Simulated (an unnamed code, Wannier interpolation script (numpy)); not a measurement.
# NiPt: Hall response at cheaper and tighter settings, part 2 of 3

Aim: repeat the whole chain for NiPt with tighter settings, and see what each step buys.

unnamed code; PBE, plane waves, spinors with spin–orbit coupling; Wannier interpolation.

So far. Step 5 (The state with spin–orbit coupling, the unnamed code): Against the run before, the free energy moves by -524 meV an atom.

## Step 7: Sums over the zone

Level of this step: Wannier interpolation of PBE plane-wave DFT on spinors with spin-orbit coupling, norm-conserving fully relativistic potentials; rigid bands, intrinsic parts; majority spin along the axis (Wannier interpolation script (numpy)).

The script again builds its own model from the overlaps and sums it.

berry.in reads:

```
seed = w
model = projections
fermi_energy = 21.19785
temperature = 300
threads = 2
electrons = 20
moments = -0.000 0.000 0.715  0.000 -0.000 0.296
meshes = 20 20 16  40 40 32  55 55 44
reduce_mesh = true
outer_window = 11.32 65.07
frozen_window = 11.32 24.20
subspace_iterations = 15
spread_steps = 150
start = atomic
l_leaves_out = 2 5  # p shells of the metals
broadening = 0.1
plane = -0.5 -0.0 -0.5  1 0 0  0 0 1
plane_points = 61
node_window = 0.2
node_mesh = 14
tight_binding_limit = true
bands_file = bands.tsv
path = 0 0 0  0 0.5 0  0.5 0.5 0  0 0 0  0 0 0.5  0 0.5 0.5
check_window = 1.5
```

Command:

```console
python berry.py berry.in
```

Numbers of over 12 decimals in the logs are rounded to 6 here.

Output:

```text
Wannier interpolation of Berry-phase quantities

 bands 86, functions 36, k-points 100 (5 5 4), neighbours 6
 states in the outer window: 62 to 69; frozen: 20 to 24
 subspace: Omega_I = 23.7391 A^2 after 15 iterations; least singular value of the projections 6.58e-02; spread descent 58 steps; share on the trial orbitals 0.9894
 total spread 38.3862 A^2
   n      centre (A)                     spread (A^2)
   1    1.3549    1.3550    1.7893     1.3065
   2    1.3550    1.3548    1.7892     1.3131
   3    1.3550    1.3550    1.7890     1.5880
   4    1.3550    1.3550    1.7891     1.6102
   5    1.3550    1.3550    1.7892     1.5363
   6    1.3550    1.3550    1.7892     1.5412
[...]
sums are averaged over 16 operations of the point group (8 with time reversal)
 Fermi level of the model for 20 electrons at 300 K: 21.1995 eV (+2 meV from the typed one)

 bands on the path within 1.5 eV of the Fermi level: miss against the run's own, r.m.s. 19.1 meV, largest 157 meV (1395 levels)
 model ready after 20 s

 anomalous Hall conductivity at the Fermi level (S/cm)
   mesh            T = 0: yz          zx          xy    |  T: yz          zx          xy       seconds   points summed
   20   20   16          0.0         0.0      1168.9  |         0.0         0.0      1143.4       9.7      6400
   40   40   32          0.0         0.0      1293.3  |         0.0         0.0      1228.4      11.6      7500
   55   55   44          0.0         0.0      1121.9  |         0.0         0.0      1168.2      19.5     12600
 mesh 20 20 16: spin Hall z:xy x:yz y:zx    1736.8    2367.9    2125.9; orbital    1661.0    1296.1    1045.5; Nernst   0.000   0.000  -1.620
 mesh 40 40 32: spin Hall z:xy x:yz y:zx    1740.1    2314.9    2045.4; orbital    1725.7    1201.5    1028.7; Nernst   0.000   0.000  -0.943
 mesh 55 55 44: spin Hall z:xy x:yz y:zx    1713.0    2247.3    2118.3; orbital    1731.5    1164.2    1027.4; Nernst   0.000   0.000  -1.229
 without the off-diagonal position elements, mesh 40 40 32, at T:         0.0         0.0      1230.9
 largest part removed by the averaging on the shifted mesh 20 20 16 (noise of model and mesh): ahc 43, shc 166, ohc 145

 at the Fermi level, T = 300 K: states below 20.000, density of states 3.004 /eV a cell
 anomalous Nernst conductivity yz zx xy (A/(m K)):     0.000     0.000    -1.229
 plasma energies xx yy zz (eV):    5.731    5.731    5.113
 spin moment of the model (muB):    0.000    0.000    0.998
 orbital moment about the atoms (muB):   0.0000   0.0000   0.1082
 spin Hall conductivity ((hbar/e) S/cm); rows current, columns field
   x         0.0        0.0        0.0
             0.0        0.0     2247.3
             0.0    -2118.3        0.0
   y         0.0        0.0    -2247.3
             0.0        0.0        0.0
          2118.3        0.0        0.0
   z         0.0     1713.0        0.0
         -1713.0        0.0        0.0
             0.0        0.0        0.0
 orbital (atom-centred) Hall conductivity ((hbar/e) S/cm); rows current, columns field
   x         0.0        0.0        0.0
             0.0        0.0     1164.2
             0.0    -1027.4        0.0
   y         0.0        0.0    -1164.2
             0.0        0.0        0.0
          1027.4        0.0        0.0
   z         0.0     1731.5        0.0
         -1731.5        0.0        0.0
             0.0        0.0        0.0
[...]
curvature map on 61 x 61 points: largest |Omega| x y z (A^2)      992.2        0.0      576.6

 touching points of neighbouring bands within 0.2 eV: 40 found (13 s; the search isn't exhaustive)
    k (fractional)              lower band  E-EF (eV)  Chern number
  -0.5000  -0.5000   0.1001       16       0.006 line or unresolved
   0.0171   0.2148   0.4337       21      -0.128 line or unresolved
   0.2148   0.0171   0.4337       21      -0.128 line or unresolved
   0.3626  -0.1278   0.0000       21       0.065 line or unresolved
  -0.1278   0.3626   0.0000       21       0.065 line or unresolved
  -0.3335  -0.3518   0.0000       19      -0.149 line or unresolved
  -0.5000   0.0000  -0.2805       20       0.111       +1
   0.0000   0.5000  -0.2805       20       0.111       +1
   0.0866  -0.3456   0.0000       21      -0.025 line or unresolved
  -0.3456   0.0866   0.0000       21      -0.025 line or unresolved
   0.0000   0.5000   0.4972       19      -0.109       +1
   0.5000   0.0000   0.4972       19      -0.109       +1
  -0.0628  -0.3373   0.0000       21      -0.068 line or unresolved
  -0.3373  -0.0628   0.0000       21      -0.068 line or unresolved
   0.2444   0.0054  -0.5000       23       0.165 line or unresolved
   0.0054   0.2444   0.5000       23       0.165 line or unresolved
   0.3709   0.3781   0.0000       20       0.127 line or unresolved
  -0.3286   0.4334   0.0000       18      -0.008 line or unresolved
   0.4334  -0.3286   0.0000       18      -0.008 line or unresolved
  -0.0543  -0.3348   0.0000       21      -0.081 line or unresolved
  -0.3348  -0.0543   0.0000       21      -0.081 line or unresolved
  -0.4800   0.0151  -0.5000       20      -0.019 line or unresolved
   0.0151  -0.4800   0.5000       20      -0.018 line or unresolved
   0.1494   0.3719   0.0000       21       0.117 line or unresolved
   0.3719   0.1494   0.0000       21       0.117 line or unresolved
   0.0318  -0.2099   0.5000       23       0.181 line or unresolved
  -0.2099   0.0318  -0.5000       23       0.181 line or unresolved
   0.0000   0.5000   0.2805       20       0.111       -1
   0.5000   0.0000   0.2805       20       0.111       -1
   0.3279  -0.0209   0.0000       21      -0.116 line or unresolved
  -0.0209   0.3279   0.0000       21      -0.116 line or unresolved
  -0.2148   0.0171   0.4337       21      -0.128 line or unresolved
   0.0171  -0.2148   0.4337       21      -0.128 line or unresolved
   0.3329   0.0472   0.0000       21      -0.091 line or unresolved
   0.0472   0.3329   0.0000       21      -0.091 line or unresolved
   0.0106   0.3269   0.0000       21      -0.121 line or unresolved
   0.3269   0.0106   0.0000       21      -0.121 line or unresolved
   0.0000   0.0000  -0.2632       22       0.103       -1
  -0.5000   0.0000  -0.4972       19      -0.109       -1
   0.0000  -0.5000  -0.4972       19      -0.109       -1

 done after 87 s
```

Wall time 88 s (2 threads of Arm Neoverse V1, shared host); peak memory 0.43 GiB.

The model follows the run's bands within 1.5 eV of the Fermi energy to 19 meV r.m.s. and 157 meV at worst, inside the 50 and 400 meV that were set as limits.

On the meshes from coarse to fine the Hall conductivity along the spin axis at 300 K reads 1143, 1228 and 1168 S/cm. The last step changes it by about 5 %.

On the meshes from coarse to fine the spin Hall component z:xy at 300 K reads 1737, 1740 and 1713 (hbar/e) S/cm. The last step changes it by about 2 %, so at the Fermi energy the sum has settled for this model.

## Step 8: Self-consistent run, the unnamed code

The chain is run anew with the cutoff, the self-consistent mesh, the Wannier mesh and the top of the frozen window raised together, so their effects aren't told apart.

Starting order: parallel moments, majority spin along (0.00, 0.00, 1.00).

input.yaml reads:

```yaml
crystal:
  lattice:
    - [2.7099397941, 0.0, 0.0]
    - [0.0, 2.7099397941, 0.0]
    - [0.0, 0.0, 3.57832]
  atoms:
    - { symbol: Ni, position: [0.5, 0.5, 0.5], spin: 1.0, spin_axis: [0.0, 0.0, 1.0] }
    - { symbol: Pt, position: [0.0, 0.0, 0.0] }
kpoints:
  mp_grid: { grid: [10, 10, 8] }
  band_path:
    path:
      - [0.0, 0.0, 0.0]
      - [0.0, 0.5, 0.0]
      - [0.5, 0.5, 0.0]
      - [0.0, 0.0, 0.0]
      - [0.0, 0.0, 0.5]
      - [0.0, 0.5, 0.5]
    npoints: 15
scf:
  occupations: { method: fermi_dirac, width: 0.05 }
  n_extra_bands: 18
  max_iter: 120
hamiltonian:
  xc: pbe
  pseudopotentials: { kind: nc_fr }
magnetization:
  noncollinear: true
  spin_orbit: true
basis:
  ecutwfc: 1330.0
output:
  write_bands: true
  eigenvalues: true
checkpoint:
  write: ck
```

Command:

```console
dft run input.yaml --threads 2 --pin off --max-ram 5120MiB --backend cpu --events-out ev --progress --plain --runs-dir out
```

Output:

```text
[...]
Crystal: 2 atoms, lattice volume = 26.278 Å³
Basis set: ecut = 1330 eV, 2865 PW (Γ)
Bands: 54, of which v1, the nominal top of the filled ones, is band 36 counted from 1 (35 counted from 0)
Symmetry: 8 space group operations + 8 with time reversal
[...]
k-points: 105 of 800 (time reversal used)
[...]
k-point 0: bands = [... 32 lower, 20.9091, 20.9531, 21.0843, 21.6187, 21.6541, 22.0283, 24.0614, 24.0646, ... 14 higher]
  k-point 1: bands = [... 32 lower, 20.7752, 20.8515, 20.9416, 21.4072, 21.5518, 21.8361, 23.1418, 23.1591, ... 14 higher]
  k-point 2: bands = [... 32 lower, 20.3988, 20.5705, 20.6881, 20.7964, 21.3255, 21.3703, 21.4403, 21.4583, ... 14 higher]
  k-point 104: bands = [... 32 lower, 20.4384, 21.1948, 21.9095, 22.1936, 27.2280, 27.4522, 28.3864, 28.5302, ... 14 higher]
[key lines of the parts left out:]
SCF converged after 17 iterations
Magnetization: |M| = 1.0219 μB,  M = (+0.0000, -0.0000, +1.0219) μB
Free energy (F): -8125.067404 eV
Fermi energy:    21.213732 eV
```

Run time: 3.5 min. Hardware: 2 threads; peak memory 1.1 GiB.

Numbers from this step:

| Item | Value |
| --- | --- |
| Fermi energy | 21.21 eV |
| magnetization | 1.022 μB |

The run ends ferromagnetic, in the typed pattern.

Against the run before, the free energy moves by -66 meV an atom.

## Step 9: The Wannier set

The Wannier step is made anew for this run.

Trial orbitals: Ni 4s, Ni 4p, Ni 3d, Pt 6s, Pt 6p and Pt 5d (36 spinor functions). The windows are counted from the Fermi energy of the run before: outer to 44.7 eV above it, frozen to 4.0 eV.

input.yaml, the sections that differ from step 8:

```yaml
kpoints:
  mp_grid: { grid: [10, 10, 8] }
checkpoint:
  read: ck
  post_process_only: true
output:
  wannier:
    kmesh: [6, 6, 5]
    projections:
      - { species: Ni, l: s, shell: 4 }
      - { species: Ni, l: p, shell: 4 }
      - { species: Ni, l: d, shell: 3 }
      - { species: Pt, l: s, shell: 6 }
      - { species: Pt, l: p, shell: 6 }
      - { species: Pt, l: d, shell: 5 }
    seedname: w
    disentanglement:
      window: [11.31, 65.89]
      frozen_window: [11.31, 25.21]
      conv_tol: 1.0e-07
      mix: 1.0
    minimise: true
    conv_tol: 1.0e-05
    max_iter: 1500
    write_tb: true
    ahc: { kmesh: [18, 18, 15], sigma_tolerance_s_per_cm: 10.0 }
# crystal, scf, hamiltonian, magnetization, basis: as in step 8
```

Output:

```text
[...]
Ni: the file doesn't list 4p, so it is added from the neutral free atom
Pt: the file doesn't list 6p, so it is added from the neutral free atom
[...]
Crystal: 2 atoms, lattice volume = 26.278 Å³
Basis set: ecut = 1330 eV, 2865 PW (Γ)
Bands: 54, of which v1, the nominal top of the filled ones, is band 36 counted from 1 (35 counted from 0)
Symmetry: 8 space group operations + 8 with time reversal
[...]
k-point 0: bands = [... 32 lower, 20.9091, 20.9531, 21.0843, 21.6187, 21.6541, 22.0283, 24.0614, 24.0646, ... 14 higher]
  k-point 1: bands = [... 32 lower, 20.7752, 20.8515, 20.9416, 21.4072, 21.5518, 21.8361, 23.1418, 23.1591, ... 14 higher]
  k-point 2: bands = [... 32 lower, 20.3988, 20.5705, 20.6881, 20.7964, 21.3255, 21.3703, 21.4403, 21.4583, ... 14 higher]
  k-point 104: bands = [... 32 lower, 20.4384, 21.1948, 21.9095, 22.1936, 27.2280, 27.4522, 28.3864, 28.5302, ... 14 higher]
[...]
[key lines of the parts left out:]
Magnetization: |M| = 1.0219 μB,  M = (+0.0000, +0.0000, +1.0219) μB
Free energy (F): -8125.067404 eV
Fermi energy:    21.213732 eV
```

It took 11 min on 2 threads; peak memory 2.7 GiB; 22 min of CPU time.

Numbers from this step:

| Item | Value |
| --- | --- |
| gauge-invariant spread | 24.18 Å² |
| total spread | 30.23 Å² |
| line searches of the spread | 37 |
| subspace iterations | 117 |
| mean miss of frozen states between mesh points | 0.004207 eV |

The run warns that some states missed the solver's threshold; the test on the path below shows whether that reached the model.

[end of part 2 of 3]

[Logs and program files are shortened in this print: banners, set-up blocks, solver, clock and traceback lines can be left out without a mark of their own.]

[Logs are printed without paths, hosts, clocks, repeated set-up lines and the standing remarks that a program may print on its own settings, such as how far it seeks lower states.]

[Hosts, paths, dates, database ids (printed as entryN), source tags and the programs' standing remarks are cut or masked in the printed files.]

[Where a cell is said to come from a database of computed structures, the database is the Materials Project.]

[Lattice constants of own cells that a recipe calls measured were typed without a cited source.]
